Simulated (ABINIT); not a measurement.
# Beyond one shot: AgCl (Pm-3m), part 3 of 3

Aim: iterate the self-energy on AgCl (Pm-3m) and follow the gap from cycle to cycle.

ABINIT 10.8.3; LDA and many-body steps on it, plane waves. Known limits of the many-body steps: not at the basis limit; d shell near the gap, gap tends to lie low; no spin-orbit coupling; coarse k mesh.

So far. Step 11 (QSGW, cycle 3): Against the cycle before, the gap moves by +0.209 eV.

**14. QSGW, cycle 4**

This step: QSGW on LDA, plane waves, norm-conserving pseudopotentials.

Contents of run.abi:

```
acell 3*1.0 Angstrom
rprim 
  3.433973000000 0.000000000000 0.000000000000
  0.000000000000 3.433973000000 0.000000000000
  0.000000000000 0.000000000000 3.433973000000
ntypat 2
znucl 47 17
natom 2
typat 1 2
xred 
  0.000000000000 0.000000000000 0.000000000000
  0.500000000000 0.500000000000 0.500000000000
pp_dirpath "pseudos"
pseudos "Ag.upf, Cl.upf"
ecut 39
ngkpt 4 4 4
nshiftk 1
shiftk 0 0 0
kptopt 1
chksymbreak 0
istwfk *1
occopt 1
irdwfk 1
optdriver 4
nband 43
gwcalctyp 28
ecutsigx 39
symsigma 0
nkptgw 10
kptgw 
  0.0000000000 0.0000000000 0.0000000000
  0.2500000000 0.0000000000 0.0000000000
  0.5000000000 0.0000000000 0.0000000000
  0.2500000000 0.2500000000 0.0000000000
  0.5000000000 0.2500000000 0.0000000000
  0.5000000000 0.5000000000 0.0000000000
  0.2500000000 0.2500000000 0.2500000000
  0.5000000000 0.2500000000 0.2500000000
  0.5000000000 0.5000000000 0.2500000000
  0.5000000000 0.5000000000 0.5000000000
bdgw 
  6 32
  6 32
  6 32
  6 32
  6 32
  6 32
  6 32
  6 32
  6 32
  6 32
ecuteps 4
irdscr 1
ppmodel 1
irdqps 1
rhoqpmix 0.3
indata_prefix "in"
outdata_prefix "out"
tmpdata_prefix "tmp"
```

The run is started by

```sh
OMP_NUM_THREADS=1 mpirun -n 4 abinit run.abi > log
```

Numbers of over 12 decimals in the logs are rounded to 6 here.

Output:

```text
.Version 10.8.3 of ABINIT. v10.8.2 released Aug 2026.

 Symmetries : space group Pm -3 m (#221); Bravais cP (primitive cubic)
[... echo of the input left out ...]
== DATASET  1 ==================================================================
-   mpi_nproc: 4, omp_nthreads: 1 (-1 if OMP is not activated)

--- !DatasetInfo
iteration_state: {dtset: 1, }
dimensions: {natom: 2, nkpt: 10, mband: 43, nsppol: 1, nspinor: 1, nspden: 1, mpw: 3197, }
cutoff_energies: {ecut:  39.0, pawecutdg:  -1.0, }
[...]
.  kptgw no:  3; Maximum DeltaE = (   0.048   0.014) for band index: 27
[...]
.  kptgw no:  9; Maximum DeltaE = (   0.063   0.001) for band index: 25
.  kptgw no: 10; Maximum DeltaE = (   0.339   0.020) for band index: 27

== END DATASET(S) ==============================================================
================================================================================

 -outvars: echo values of variables after computation  --------
           etotal      0.0000000000E+00
            nband          43
             nkpt          10
          spgroup         221
 [... the other variables as echoed above ...]

 Calculation completed.
```

Run time: 99 s. Hardware: 4 MPI ranks of Arm Neoverse V2, shared host; peak memory 1.8 GiB; 6.6 min of CPU time.

This step gave:

```
quasiparticle gap on the mesh                         : 2.766 eV
gap of the density functional on the mesh             : 0.2732 eV
k of the valence top                                  : 0.5, 0, 0
k of the conduction bottom                            : 0, 0, 0
least direct quasiparticle gap on the computed points : 4.223 eV
```

Against the cycle before, the gap moves by +0.001 eV.

**15. Screening, 4×4×4 mesh, 43 bands, screening to 108.8 eV**

This step: RPA screening on LDA, plane waves, norm-conserving pseudopotentials.

Contents of run.abi:

```
acell 3*1.0 Angstrom
rprim 
  3.433973000000 0.000000000000 0.000000000000
  0.000000000000 3.433973000000 0.000000000000
  0.000000000000 0.000000000000 3.433973000000
ntypat 2
znucl 47 17
natom 2
typat 1 2
xred 
  0.000000000000 0.000000000000 0.000000000000
  0.500000000000 0.500000000000 0.500000000000
pp_dirpath "pseudos"
pseudos "Ag.upf, Cl.upf"
ecut 39
ngkpt 4 4 4
nshiftk 1
shiftk 0 0 0
kptopt 1
chksymbreak 0
istwfk *1
occopt 1
irdwfk 1
optdriver 3
nband 43
ecuteps 4
inclvkb 2
awtr 1
symchi 1
gwcalctyp 28
mbpt_sciss 2.645 eV
nqptdm 1
qptdm 
  0 0 0
indata_prefix "in"
outdata_prefix "out"
tmpdata_prefix "tmp"
```

Output:

```text
.Version 10.8.3 of ABINIT. v10.8.2 released Aug 2026.

 Symmetries : space group Pm -3 m (#221); Bravais cP (primitive cubic)
[... echo of the input left out ...]
== DATASET  1 ==================================================================
-   mpi_nproc: 4, omp_nthreads: 1 (-1 if OMP is not activated)

--- !DatasetInfo
iteration_state: {dtset: 1, }
dimensions: {natom: 2, nkpt: 10, mband: 43, nsppol: 1, nspinor: 1, nspden: 1, mpw: 3197, }
cutoff_energies: {ecut:  39.0, pawecutdg:  -1.0, }
[...]
[... chi0 elements left out ...]
 For q-point:  0.000010 0.000020 0.000030
  dielectric constant =   5.4406
  dielectric constant without local fields =   5.7211

  Average fulfillment of the sum rule on Im[epsilon] for q-point    1 :     38.12  [%]
[... wings left out ...]
== END DATASET(S) ==============================================================
================================================================================

 -outvars: echo values of variables after computation  --------
           etotal      0.0000000000E+00
            nband          43
             nkpt          10
          spgroup         221
 [... the other variables as echoed above ...]

 Calculation completed.
```

It took 3.1 s on 4 MPI ranks; peak memory 0.56 GiB; 12 s of CPU time.

Numbers from this step:

```yaml
eps_infinity_with_local_fields_on_this_mesh_along_the_program_s_q_direction: 5.441
the_same_without_local_fields: 5.721
plasma_frequency: 29.75 eV
plane_waves_in_the_screening_matrix: 93
```

This screening uses the functional's bands under a rigid shift, the mean opening of the cycle before.

**16. Screening, 4×4×4 mesh, 43 bands, screening to 108.8 eV**

This step: RPA screening on LDA from quasiparticle energies and orbitals, plane waves, norm-conserving pseudopotentials.

run.abi: that of step 15 with these lines changed.

```diff
@@ -29,7 +29,15 @@
 symchi 1
+irdqps 1
 gwcalctyp 28
-mbpt_sciss 2.645 eV
-nqptdm 1
+nqptdm 9
 qptdm 
-  0 0 0
+  0.2500000000 0.0000000000 0.0000000000
+  0.5000000000 0.0000000000 0.0000000000
+  0.2500000000 0.2500000000 0.0000000000
+  0.5000000000 0.2500000000 0.0000000000
+  0.5000000000 0.5000000000 0.0000000000
+  0.2500000000 0.2500000000 0.2500000000
+  0.5000000000 0.2500000000 0.2500000000
+  0.5000000000 0.5000000000 0.2500000000
+  0.5000000000 0.5000000000 0.5000000000
 indata_prefix "in"
```

Contents of mrgscr.stdin:

```
2
merged
q0_SCR
out_SCR
1
```

The run is started by

```sh
OMP_NUM_THREADS=1 mpirun -n 4 abinit run.abi > log; mrgscr < mrgscr.stdin
```

Output:

```text
.Version 10.8.3 of ABINIT. v10.8.2 released Aug 2026.

 Symmetries : space group Pm -3 m (#221); Bravais cP (primitive cubic)
[... echo of the input left out ...]
== DATASET  1 ==================================================================
-   mpi_nproc: 4, omp_nthreads: 1 (-1 if OMP is not activated)

--- !DatasetInfo
iteration_state: {dtset: 1, }
dimensions: {natom: 2, nkpt: 10, mband: 43, nsppol: 1, nspinor: 1, nspden: 1, mpw: 3197, }
cutoff_energies: {ecut:  39.0, pawecutdg:  -1.0, }
[...]
q-point number  1        q = ( 0.250000, 0.000000, 0.000000) [r.l.u.]
--------------------------------------------------------------------------------
[... chi0 elements left out ...]
  Average fulfillment of the sum rule on Im[epsilon] for q-point    2 :     60.53  [%]

--------------------------------------------------------------------------------
  q-point number  2        q = ( 0.500000, 0.000000, 0.000000) [r.l.u.]
--------------------------------------------------------------------------------
[... chi0 elements left out ...]
  Average fulfillment of the sum rule on Im[epsilon] for q-point    3 :     51.66  [%]

 [... 7 further q-points ...]
```

Run time: 6.9 s. Hardware: 4 MPI ranks; peak memory 0.54 GiB.

Numbers from this step:

```yaml
plasma_frequency: 29.75 eV
plane_waves_in_the_screening_matrix: 93
```

This screening reads the quasiparticle levels of the cycle before.

**17. QSGW, cycle 5**

This step: QSGW on LDA, plane waves, norm-conserving pseudopotentials.

run.abi: that of step 16 with these lines changed.

```diff
@@ -23,12 +23,10 @@
 irdwfk 1
-optdriver 3
+optdriver 4
 nband 43
-ecuteps 4
-inclvkb 2
-awtr 1
-symchi 1
-irdqps 1
 gwcalctyp 28
-nqptdm 9
-qptdm 
+ecutsigx 39
+symsigma 0
+nkptgw 10
+kptgw 
+  0.0000000000 0.0000000000 0.0000000000
   0.2500000000 0.0000000000 0.0000000000
@@ -42,2 +40,18 @@
   0.5000000000 0.5000000000 0.5000000000
+bdgw 
+  6 32
+  6 32
+  6 32
+  6 32
+  6 32
+  6 32
+  6 32
+  6 32
+  6 32
+  6 32
+ecuteps 4
+irdscr 1
+ppmodel 1
+irdqps 1
+rhoqpmix 0.3
 indata_prefix "in"
```

The run is started by

```sh
OMP_NUM_THREADS=1 mpirun -n 4 abinit run.abi > log
```

Output:

```text
.Version 10.8.3 of ABINIT. v10.8.2 released Aug 2026.

 Symmetries : space group Pm -3 m (#221); Bravais cP (primitive cubic)
[... echo of the input left out ...]
== DATASET  1 ==================================================================
-   mpi_nproc: 4, omp_nthreads: 1 (-1 if OMP is not activated)

--- !DatasetInfo
iteration_state: {dtset: 1, }
dimensions: {natom: 2, nkpt: 10, mband: 43, nsppol: 1, nspinor: 1, nspden: 1, mpw: 3197, }
cutoff_energies: {ecut:  39.0, pawecutdg:  -1.0, }
[...]
.  kptgw no:  3; Maximum DeltaE = (   0.041   0.009) for band index: 23
[...]
.  kptgw no:  9; Maximum DeltaE = (  -0.013  -0.014) for band index: 26
.  kptgw no: 10; Maximum DeltaE = (   0.070  -0.009) for band index: 25

== END DATASET(S) ==============================================================
================================================================================

 -outvars: echo values of variables after computation  --------
           etotal      0.0000000000E+00
            nband          43
             nkpt          10
          spgroup         221
 [... the other variables as echoed above ...]

 Calculation completed.
```

The job ended after 1.7 min (4 MPI ranks; peak memory 1.8 GiB).

This step gave:

```yaml
quasiparticle_gap_on_the_mesh: 2.758 eV
gap_of_the_density_functional_on_the_mesh: 0.2732 eV
k_of_the_valence_top: 0.5, 0, 0
k_of_the_conduction_bottom: 0, 0, 0
least_direct_quasiparticle_gap_on_the_computed_points: 4.215 eV
```

Against the cycle before, the gap moves by −0.008 eV.

**18. Side by side**

Times are wall times on 4 MPI ranks of Arm Neoverse V2, shared host, good to a factor of about two. A run's time includes the screening step that it read.

| run | mesh | bands | screening cutoff (eV) | DFT gap (eV) | gap on the mesh (eV) | direct (eV) | ε∞ used | time |
| --- | --- | --- | --- | --- | --- | --- | --- | --- |
| G0W0 | 4×4×4 | 43 | 108.8 | 0.273 | 1.745 | 3.309 | 8.34 | 11 s |
| QSGW, cycle 1 | 4×4×4 | 43 | 108.8 | 0.273 | 2.093 | 3.718 | 8.34 | 1.8 min |
| QSGW, cycle 2 | 4×4×4 | 43 | 108.8 | 0.273 | 2.556 | 4.051 | 5.95 | 1.9 min |
| QSGW, cycle 3 | 4×4×4 | 43 | 108.8 | 0.273 | 2.765 | 4.197 | 5.59 | 1.9 min |
| QSGW, cycle 4 | 4×4×4 | 43 | 108.8 | 0.273 | 2.766 | 4.223 | 5.48 | 1.8 min |
| QSGW, cycle 5 | 4×4×4 | 43 | 108.8 | 0.273 | 2.758 | 4.215 | 5.44 | 1.9 min |

**19. Results**

| Item | Value |
| --- | --- |
| G0W0 | 1.745 eV |
| QSGW, cycle 1 | 2.093 eV |
| QSGW, cycle 2 | 2.556 eV |
| QSGW, cycle 3 | 2.765 eV |
| QSGW, cycle 4 | 2.766 eV |
| QSGW, cycle 5 | 2.758 eV |
| known limits | not at the basis limit; d shell near the gap, gap tends to lie low; no spin-orbit coupling; coarse k mesh |

Only the bands that the input lists are updated; the others, empty or deep, keep the functional's energies or take a rigid shift. QSGW ends at 2.76 eV, +1.01 eV from G0W0, after 5 cycles that took 9.1 min beside the first screening; the last moved the gap by 0.008 eV. Bands and cutoff are finite, so the gap is not at the basis limit. The miss can reach some tenths of an eV and take either sign; the mesh is an error of its own. The 4×4×4 mesh is coarse for this cell, which bears on the long-range parts of exchange and screening. In the updated screening the q = 0 part is built from Kohn-Sham bands under a rigid shift, the other q from the quasiparticle levels. A d shell, filled or nearly so, lies near the gap. One-shot GW converges very slowly in bands there, not always from below, and on a semilocal start the gap tends to come out low; starts rich in exact exchange can overshoot instead. The many-body steps are scalar-relativistic: spin-orbit coupling is not in them.

[Paths, hosts, dates, memory and timing lines, banners, echoed tables and standing remarks are left out of the program output.]

[Logs are printed without paths, hosts, clocks, repeated set-up lines and the standing remarks that a program may print on its own settings, such as how far it seeks lower states.]

[Runs of the session that timed out or met a known fault of the program may be left out.]

[Hosts, paths, dates, database ids (printed as entryN), source tags and the programs' standing remarks are cut or masked in the printed files.]

[G0W0 gaps are taken among the corrected bands and points alone; a level outside them can change the order at an edge.]

[Where the unnamed code stands beside ABINIT at settings called matched, ABINIT's density can come from a denser mesh and the files from another edition; pairs whose starting gaps differed by over 0.03 eV were left out, so agreement reads better than it is.]
